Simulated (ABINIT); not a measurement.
# K2S (Fm-3m): G0W0 in ABINIT against the k mesh, part 2 of 2

How does the gap of K2S (Fm-3m) converge in the k mesh?

ABINIT 10.8.3; PBE and many-body steps on it, plane waves. Known limits of the many-body steps: not at the basis limit; coarse k mesh.

So far. Step 4 (Empty states on the mesh, 4×4×4 mesh, 57 bands): On this mesh the gap is 2.395 eV. Step 5 (Screening, 1×1×1 mesh, 53 bands, screening to 106.1 eV): Local fields lower ε∞ by 22 %. On a Γ-centred mesh this coarse the value itself is usually too large, while a short band sum pulls it down.

## Step 8: 2×2×2

The self-energy is evaluated for the states that the input lists, and the levels follow from it, in one-shot runs by the linearised quasiparticle equation.

This step: G0W0 on PBE, plane waves, norm-conserving pseudopotentials.

run.abi reads:

```
acell 3*1.0 Angstrom
rprim 
  -0.000000000000 3.695500000000 3.695500000000
  3.695500000000 -0.000000000000 3.695500000000
  3.695500000000 3.695500000000 -0.000000000000
ntypat 2
znucl 19 16
natom 3
typat 1 1 2
xred 
  0.250000000000 0.250000000000 0.250000000000
  0.750000000000 0.750000000000 0.750000000000
  0.000000000000 0.000000000000 0.000000000000
pp_dirpath "pseudos"
pseudos "K.upf, S.upf"
ecut 33
ngkpt 2 2 2
nshiftk 1
shiftk 0 0 0
kptopt 1
chksymbreak 0
istwfk *1
occopt 1
irdwfk 1
optdriver 4
nband 53
gwcalctyp 0
ecutsigx 33
symsigma 1
nkptgw 2
kptgw 
  0.5000000000 0.5000000000 0.0000000000
  0.0000000000 0.0000000000 0.0000000000
bdgw 
  11 14
  10 15
ecuteps 3.9
irdscr 1
ppmodel 1
indata_prefix "in"
outdata_prefix "out"
tmpdata_prefix "tmp"
```

Launch:

```console
$ OMP_NUM_THREADS=1 mpirun -n 4 abinit run.abi > log
```

Numbers of over 12 decimals in the logs are rounded to 6 here.

Log:

```text
.Version 10.8.3 of ABINIT. v10.8.2 released Aug 2026.

 Symmetries : space group Fm -3 m (#225); Bravais cF (face-center cubic)
[... echo of the input left out ...]
== DATASET  1 ==================================================================
-   mpi_nproc: 4, omp_nthreads: 1 (-1 if OMP is not activated)

--- !DatasetInfo
iteration_state: {dtset: 1, }
dimensions: {natom: 3, nkpt: 3, mband: 53, nsppol: 1, nspinor: 1, nspden: 1, mpw: 6218, }
cutoff_energies: {ecut:  33.0, pawecutdg:  -1.0, }
electrons: {nelect:   2.40000000E+01, charge:   0.00000000E+00, occopt:   1.00000000E+00, tsmear:   1.00000000E-02, }

 SIGMA: Calculation of the GW corrections

 Based on a program developped by R.W. Godby, V. Olevano, G. Onida, and L. Reining.
 Incorporated in ABINIT by V. Olevano, G.-M. Rignanese, and M. Torrent.
.Using double precision arithmetic ; gwpc =  8

[... cell and pseudopotentials left out ...]
--------------------------------------------------------------------------------

 ==== K-mesh for the wavefunctions ====
 Number of points in the irreducible wedge :     3
[... list of points left out ...]
 Together with 48 symmetry operations and time-reversal symmetry
 yields     8 points in the full Brillouin Zone.

 ==== Q-mesh for screening function ====
 Number of points in the irreducible wedge :     3
[... list of points left out ...]
 Together with 48 symmetry operations and time-reversal symmetry
 yields     8 points in the full Brillouin Zone.

 vcoul_init : cutoff-mode = AUXILIARY_FUNCTION
 q-points for optical limit:   1
     1)      0.000010    0.000020    0.000030
 setmesh: FFT mesh size selected  =    54x   54x   54
          total number of points  =       157464

 Number of electrons calculated from density =   24.0000; Expected =   24.0000
[...]
number of omega for Sigma on real axis              0
 max omega for Sigma on real axis  [eV]           0.00
 zcut for avoiding poles [eV]                     0.10

 EPSILON^-1 parameters (SCR file):
 dimension of the eps^-1 matrix on file            259
 dimension of the eps^-1 matrix used               259
 number of plane-waves for wavefunctions          6183
 number of bands                                    53
 number of q-points in IBZ                           3
 number of frequencies                               2
 number of real frequencies                          1
 number of imag frequencies                          1

 matrix elements of self-energy operator (all in [eV])

 Perturbative Calculation

--- !SelfEnergy_ee
iteration_state: {dtset: 1, }
kpoint     : [   0.500,    0.500,    0.000, ]
spin       : 1
KS_gap     :    3.516
QP_gap     :    4.760
Delta_QP_KS:    1.244
data: !SigmaeeData |
     Band     E0 <VxcDFT>   SigX SigC(E0)      Z dSigC/dE  Sig(E)    E-E0       E
       11   1.680 -12.042 -15.038   2.262   0.788  -0.269 -12.620  -0.577   1.103
       12   1.680 -12.042 -15.038   2.262   0.788  -0.269 -12.620  -0.577   1.103
       13   5.196  -5.893  -2.507  -2.599   0.846  -0.182  -5.227   0.666   5.863
[...]
--- !SelfEnergy_ee
iteration_state: {dtset: 1, }
kpoint     : [   0.000,    0.000,    0.000, ]
spin       : 1
KS_gap     :    2.597
QP_gap     :    3.829
Delta_QP_KS:    1.233
data: !SigmaeeData |
     Band     E0 <VxcDFT>   SigX SigC(E0)      Z dSigC/dE  Sig(E)    E-E0       E
[...]
14   7.147  -8.988  -4.067  -2.662   0.838  -0.194  -7.096   1.892   9.039
       15   7.147  -8.988  -4.067  -2.662   0.838  -0.194  -7.096   1.892   9.039

== END DATASET(S) ==============================================================
================================================================================

 -outvars: echo values of variables after computation  --------
           etotal      0.0000000000E+00
            nband          53
             nkpt           3
          spgroup         225
 [... the other variables as echoed above ...]

 Calculation completed.
```

The job ended after 4.2 s (4 MPI ranks of Arm Neoverse V2, shared host; peak memory 0.75 GiB; 16 s of CPU time).

This step gave:

- G0W0 gap on the points computed: 3.634 eV
- starting gap on the mesh: 2.395 eV
- k of the valence top: 0.5, 0.5, 0
- k of the conduction bottom: 0, 0, 0
- Z at the valence top: 0.788
- Z at the conduction bottom: 0.843
- least direct G0W0 gap on the computed points: 3.829 eV

The gap on the mesh goes from 2.40 eV to 3.63 eV, a correction of +1.24 eV.

## Step 9: Screening, 4×4×4 mesh, 53 bands, screening to 106.1 eV

This step: RPA screening on PBE, plane waves, norm-conserving pseudopotentials.

Changes to run.abi since step 8:

```diff
@@ -16,3 +16,3 @@
 ecut 33
-ngkpt 2 2 2
+ngkpt 4 4 4
 nshiftk 1
@@ -24,17 +24,8 @@
 irdwfk 1
-optdriver 4
+optdriver 3
 nband 53
-gwcalctyp 0
-ecutsigx 33
-symsigma 1
-nkptgw 2
-kptgw 
-  0.5000000000 0.5000000000 0.0000000000
-  0.0000000000 0.0000000000 0.0000000000
-bdgw 
-  11 14
-  10 15
 ecuteps 3.9
-irdscr 1
-ppmodel 1
+inclvkb 2
+awtr 1
+symchi 1
 indata_prefix "in"
```

Log:

```text
.Version 10.8.3 of ABINIT. v10.8.2 released Aug 2026.

 Symmetries : space group Fm -3 m (#225); Bravais cF (face-center cubic)
[... echo of the input left out ...]
== DATASET  1 ==================================================================
-   mpi_nproc: 4, omp_nthreads: 1 (-1 if OMP is not activated)

--- !DatasetInfo
iteration_state: {dtset: 1, }
dimensions: {natom: 3, nkpt: 8, mband: 53, nsppol: 1, nspinor: 1, nspden: 1, mpw: 6218, }
cutoff_energies: {ecut:  33.0, pawecutdg:  -1.0, }
[...]
--------------------------------------------------------------------------------
[... chi0 elements left out ...]
 For q-point:  0.000010 0.000020 0.000030
  dielectric constant =   2.8317
  dielectric constant without local fields =   3.5376

  Average fulfillment of the sum rule on Im[epsilon] for q-point    1 :     48.91  [%]
[... wings left out ...]
  q-point number  2        q = ( 0.250000, 0.000000, 0.000000) [r.l.u.]
--------------------------------------------------------------------------------
[... chi0 elements left out ...]
  Average fulfillment of the sum rule on Im[epsilon] for q-point    2 :     65.76  [%]

 [... 6 further q-points ...]
```

It took 20 s on 4 MPI ranks; peak memory 1.1 GiB; 80 s of CPU time.

Numbers from this step:

```yaml
eps_infinity_with_local_fields_on_this_mesh_along_the_program_s_q_direction: 2.832
the_same_without_local_fields: 3.538
plasma_frequency: 18.11 eV
plane_waves_in_the_screening_matrix: 259
```

## Step 10: 4×4×4

This step: G0W0 on PBE, plane waves, norm-conserving pseudopotentials.

Changes to run.abi since step 9:

```diff
@@ -24,8 +24,17 @@
 irdwfk 1
-optdriver 3
+optdriver 4
 nband 53
+gwcalctyp 0
+ecutsigx 33
+symsigma 1
+nkptgw 2
+kptgw 
+  0.5000000000 0.5000000000 0.0000000000
+  0.0000000000 0.0000000000 0.0000000000
+bdgw 
+  11 14
+  10 15
 ecuteps 3.9
-inclvkb 2
-awtr 1
-symchi 1
+irdscr 1
+ppmodel 1
 indata_prefix "in"
```

Log:

```text
.Version 10.8.3 of ABINIT. v10.8.2 released Aug 2026.

 Symmetries : space group Fm -3 m (#225); Bravais cF (face-center cubic)
[... echo of the input left out ...]
== DATASET  1 ==================================================================
-   mpi_nproc: 4, omp_nthreads: 1 (-1 if OMP is not activated)

--- !DatasetInfo
iteration_state: {dtset: 1, }
dimensions: {natom: 3, nkpt: 8, mband: 53, nsppol: 1, nspinor: 1, nspden: 1, mpw: 6218, }
cutoff_energies: {ecut:  33.0, pawecutdg:  -1.0, }
[...]
Band     E0 <VxcDFT>   SigX SigC(E0)      Z dSigC/dE  Sig(E)    E-E0       E
[...]
14   7.147  -9.010  -4.126  -2.709   0.838  -0.194  -7.188   1.823   8.970
       15   7.147  -9.010  -4.126  -2.709   0.838  -0.194  -7.188   1.823   8.970

== END DATASET(S) ==============================================================
================================================================================

 -outvars: echo values of variables after computation  --------
           etotal      0.0000000000E+00
            nband          53
             nkpt           8
          spgroup         225
 [... the other variables as echoed above ...]

 Calculation completed.
```

Run time: 7.5 s. Hardware: 4 MPI ranks; peak memory 1.2 GiB; 29 s of CPU time.

This step gave:

* G0W0 gap on the points computed: 3.845 eV
* starting gap on the mesh: 2.395 eV
* k of the valence top: 0.5, 0.5, 0
* k of the conduction bottom: 0, 0, 0
* least direct G0W0 gap on the computed points: 4.029 eV

Against the run before, the gap moves by +0.211 eV.

## Step 11: Side by side

Times are wall times on 4 MPI ranks of Arm Neoverse V2, shared host, good to a factor of about two. A run's time includes the screening step that it read.

| run | mesh | bands | screening cutoff (eV) | DFT gap (eV) | gap on the mesh (eV) | direct (eV) | ε∞ used | time |
| --- | --- | --- | --- | --- | --- | --- | --- | --- |
| 1×1×1 | 1×1×1 | 53 | 106.1 | 2.597 | 2.556 | 2.556 | 7.72 | 5.2 s |
| 2×2×2 | 2×2×2 | 53 | 106.1 | 2.395 | 3.634 | 3.829 | 3.50 | 8.4 s |
| 4×4×4 | 4×4×4 | 53 | 106.1 | 2.395 | 3.845 | 4.029 | 2.83 | 28 s |

## Step 12: Summary of results

| Item | Value |
| --- | --- |
| 1×1×1 | 2.556 eV |
| 2×2×2 | 3.634 eV |
| 4×4×4 | 3.845 eV |
| known limits | not at the basis limit; coarse k mesh |

What this shows: The setting moved: k mesh. From 1×1×1 to 4×4×4 the gap moves by +1.29 eV, for 5.3 times the time. The last step still moves it by +0.211 eV. Bands and screening cutoff are coupled, so a series along one setting does not show full convergence. Bands and cutoff are finite, so the gap is not at the basis limit. The miss can reach some tenths of an eV and take either sign; the mesh is an error of its own. The 1×1×1 mesh is coarse for this cell, which bears on the long-range parts of exchange and screening.

[Paths, hosts, dates, memory and timing lines, banners, echoed tables and standing remarks are left out of the program output.]

[Logs are printed without paths, hosts, clocks, repeated set-up lines and the standing remarks that a program may print on its own settings, such as how far it seeks lower states.]

[Runs of the session that timed out or met a known fault of the program may be left out.]

[Hosts, paths, dates, database ids (printed as entryN), source tags and the programs' standing remarks are cut or masked in the printed files.]

[G0W0 gaps are taken among the corrected bands and points alone; a level outside them can change the order at an edge.]

[Where the unnamed code stands beside ABINIT at settings called matched, ABINIT's density can come from a denser mesh and the files from another edition; pairs whose starting gaps differed by over 0.03 eV were left out, so agreement reads better than it is.]
